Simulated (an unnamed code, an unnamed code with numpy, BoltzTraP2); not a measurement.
# ZnO: deformation potentials from strained cells, part 2 of 2

Wanted: volume and shear deformation potentials of ZnO, with elastic constants from the same runs.

unnamed code; DFT PBE, scalar-relativistic, plane waves, PAW.

So far. Step 5 (Strained cell: uniform, -0.5 %): The pressure is 7.23 GPa.

## 8. Strained cell: along z, +0.5 %

A stretch along z gives the potentials and stresses for that axis.

The cell differs from the one that the last finished run ended in (a 3.233 → 3.249 Å, c 5.206 → 5.232 Å; other edges change by under 0.2 %).

File input.yaml:

```yaml
crystal:
  lattice:
    - [3.2493078425, 0.0, 0.0]
    - [-1.6246539213, 2.8139831364, 0.0]
    - [0.0, 0.0, 5.231737545]
  atoms:
    - { symbol: Zn, position: [0.3333333333, 0.6666666667, 0.4989844653] }
    - { symbol: Zn, position: [0.6666666667, 0.3333333333, -0.0010155347] }
    - { symbol: O, position: [0.6666666667, 0.3333333333, 0.3800255347] }
    - { symbol: O, position: [0.3333333333, 0.6666666667, 0.8800255347] }
kpoints:
  mp_grid: { grid: [9, 9, 4] }
hamiltonian:
  xc: pbe
scf:
  occupations: { method: gaussian, width: 0.01 }
  n_extra_bands: 8
output:
  forces: true
  stress: true
  eigenvalues: true
  eigenstates: { kpoints: [[0.0, 0.0, 0.0], [0.0, 0.0, 0.0]] }
  write_potential: true
  volumetric_format: npy
relax:
  adjacent_minimum: "off"
  f_tol: 0.002
  max_steps: 30
```

Command:

```sh
$ dft run input.yaml --threads 2 --pin off --max-ram 5120MiB --backend cpu --events-out ev --progress --plain --runs-dir out
```

Numbers of over 12 decimals in the logs are rounded to 6 here.

The program printed:

```text
[...]
Crystal: 4 atoms, lattice volume = 47.836 Å³
Basis set: ecut = 420 eV, 941 PW (Γ), exchange–correlation on 48×48×72 points (8 copies of the dense FFT grid, shifted against one another)
Bands: 26, of which v1, the nominal top of the filled ones, is band 18 counted from 1 (17 counted from 0)
Symmetry: 12 space group operations
[...]
--- Relaxed structure (4 steps of the walk, 4 accepted, 0 SCFs on fresh bases) ---
  F+E_penalty+E_count = -7773.67404802 eV   max|allowed force component| = 7.357e-4 eV/Å
  atoms:
    - { symbol: Zn, position: [0.333333, 0.666667, 0.499639] }
    - { symbol: Zn, position: [0.666667, 0.333333, -0.000360549] }
    - { symbol: O, position: [0.666667, 0.333333, 0.379371] }
    - { symbol: O, position: [0.333333, 0.666667, 0.879371] }
[key lines of the parts left out:]
SCF converged after 3 iterations
Free energy (F): -7773.674048 eV
Fermi energy:    7.548240 eV
P = ⅓ Tr σ = 4.1642 GPa (41.642 kbar)
```

Wall time 7.4 s (2 threads of Arm Neoverse V2, shared host); peak memory 0.35 GiB; 14 s of CPU time.

From the run's Fermi level; bands 1 to 18 are filled. Levels at the listed points:

| k1 | k2 | k3 | band 16 (eV) | band 17 (eV) | band 18 (eV) | band 19 (eV) | band 20 (eV) | band 21 (eV) |
| --- | --- | --- | --- | --- | --- | --- | --- | --- |
| 0 | 0 | 0 | -0.4827 | -0.3951 | -0.3951 | 0.395 | 4.822 | 7.801 |
| 0 | 0 | 0 | -0.4827 | -0.3951 | -0.3951 | 0.395 | 4.822 | 7.801 |

## 9. Strained cell: along z, -0.5 %

The same strain reversed: the difference of the two runs gives the linear term.

The cell differs from the one that the last finished run ended in (c 5.232 → 5.180 Å).

input.yaml, as its differences from that of step 8:

```diff
@@ -4,3 +4,3 @@
     - [-1.6246539213, 2.8139831364, 0.0]
-    - [0.0, 0.0, 5.231737545]
+    - [0.0, 0.0, 5.179680455]
   atoms:
```

The program printed:

```text
[...]
Crystal: 4 atoms, lattice volume = 47.360 Å³
Basis set: ecut = 420 eV, 941 PW (Γ), exchange–correlation on 48×48×72 points (8 copies of the dense FFT grid, shifted against one another)
Bands: 26, of which v1, the nominal top of the filled ones, is band 18 counted from 1 (17 counted from 0)
Symmetry: 12 space group operations
[...]
--- Relaxed structure (4 steps of the walk, 4 accepted, 0 SCFs on fresh bases) ---
  F+E_penalty+E_count = -7773.65820427 eV   max|allowed force component| = 1.311e-3 eV/Å
  atoms:
    - { symbol: Zn, position: [0.333333, 0.666667, 0.498303] }
    - { symbol: Zn, position: [0.666667, 0.333333, -0.00169692] }
    - { symbol: O, position: [0.666667, 0.333333, 0.380707] }
    - { symbol: O, position: [0.333333, 0.666667, 0.880707] }
[key lines of the parts left out:]
SCF converged after 4 iterations
Free energy (F): -7773.658204 eV
Fermi energy:    7.706417 eV
P = ⅓ Tr σ = 5.6465 GPa (56.465 kbar)
```

The job ended after 7.4 s (2 threads; peak memory 0.36 GiB).

From the run's Fermi level; bands 1 to 18 are filled. Levels at the listed points:

| k1 | k2 | k3 | band 16 (eV) | band 17 (eV) | band 18 (eV) | band 19 (eV) | band 20 (eV) | band 21 (eV) |
| --- | --- | --- | --- | --- | --- | --- | --- | --- |
| 0 | 0 | 0 | -0.497 | -0.4084 | -0.4084 | 0.4083 | 4.809 | 7.906 |
| 0 | 0 | 0 | -0.497 | -0.4084 | -0.4084 | 0.4083 | 4.809 | 7.906 |

## 10. Deformation potentials

Levels of different cells share no zero. Differences between bands need none; single edges are taken against the potential at the nuclei.

This step: DFT PBE, scalar-relativistic, plane waves, PAW (unnamed code with numpy post-processing).

This step gave:

```
modulus for uniform scaling (Voigt)     : 150.4 GPa
conduction volume potential             : -4.046 eV, from the electrostatic potential at the nuclei
valence volume potential                : -2.628 eV, from the electrostatic potential at the nuclei
longitudinal constants                  : 205, 205, 213.9 GPa, along x, y and z of the run's Cartesian frame, ions relaxed
effective acoustic potentials           : 4.14, 2.66 eV, electrons and holes, as the scattering model takes them: the volume part, with a shear part where a uniaxial potential or b and d were obtained; below cubic symmetry the r.m.s. over the strain directions that were run, each counted once
bulk modulus                            : 150.4 GPa
volume deformation potential of the gap : -1.418 eV, dE_gap/dlnV
pressure coefficient of the gap         : 9.5 meV/GPa
```

Central differences at +-0.005; hydro per unit volume strain; mean over a degenerate set; potential at the nuclei: smooth potential under a Gaussian of 0.2 Å, mean over atoms; neither reference gives absolute potentials. Deformation, by row:

| strain | band | point | kx (Å⁻¹) | ky (Å⁻¹) | kz (Å⁻¹) | dE/d(strain), from the electrostatic potential at the nuclei (eV) | the same from the deepest semicore band (eV) | lowest branch less the mean (eV) | highest branch less the mean (eV) |
| --- | --- | --- | --- | --- | --- | --- | --- | --- | --- |
| hydro | conduction | Γ | 0 | 0 | 0 | -4.046 | - | - | - |
| hydro | valence | Γ | 0 | 0 | 0 | -2.628 | - | 0 | 0 |
| xx | conduction | Γ | 0 | 0 | 0 | -3.87 | - | - | - |
| xx | valence | Γ | 0 | 0 | 0 | -3.092 | - | -1.238 | 1.238 |
| zz | conduction | Γ | 0 | 0 | 0 | -4.4 | - | - | - |
| zz | valence | Γ | 0 | 0 | 0 | -1.736 | - | 0 | 0 |

One per cent more volume, by uniform scaling, moves the gap of 0.80 eV by -14 meV.

## 11. Summary of results

```yaml
modulus_for_uniform_scaling_voigt: 150.4 GPa
conduction_volume_potential: -4.046 eV, from the electrostatic potential at the nuclei
valence_volume_potential: -2.628 eV, from the electrostatic potential at the nuclei
longitudinal_constants: 205, 205, 213.9 GPa, along x, y and z of the run's Cartesian frame, ions relaxed
effective_acoustic_potentials: 4.14, 2.66 eV, electrons and holes, as the scattering model takes them: the volume part, with a shear part where a uniaxial potential or b and d were obtained; below cubic symmetry the r.m.s. over the strain directions that were run, each counted once
bulk_modulus: 150.4 GPa
volume_deformation_potential_of_the_gap: -1.418 eV, dE_gap/dlnV
pressure_coefficient_of_the_gap: 9.5 meV/GPa
```

**Reading.** The gap changes by -1.42 eV per unit of uniform volume strain, and by 10 meV per GPa of hydrostatic pressure. Uniform shrinking of the cell opens the gap. Differences between bands need no reference. Shifts of a single edge depend on the reference, and the one used here is not absolute. The cell is held at the given size, where this functional leaves a pressure of 4.9 GPa; gaps, masses and elastic constants belong to that cell. Heavy hole masses rest on level differences of a few meV, which the changing plane-wave count disturbs at this cutoff; they can be off by a quarter.

[Launcher and loader lines and one remark on files are left out of these logs.]

[Logs are printed without paths, hosts, clocks, repeated set-up lines and the standing remarks that a program may print on its own settings, such as how far it seeks lower states.]

[Hosts, paths, dates, database ids (printed as entryN), source tags and the programs' standing remarks are cut or masked in the printed files.]
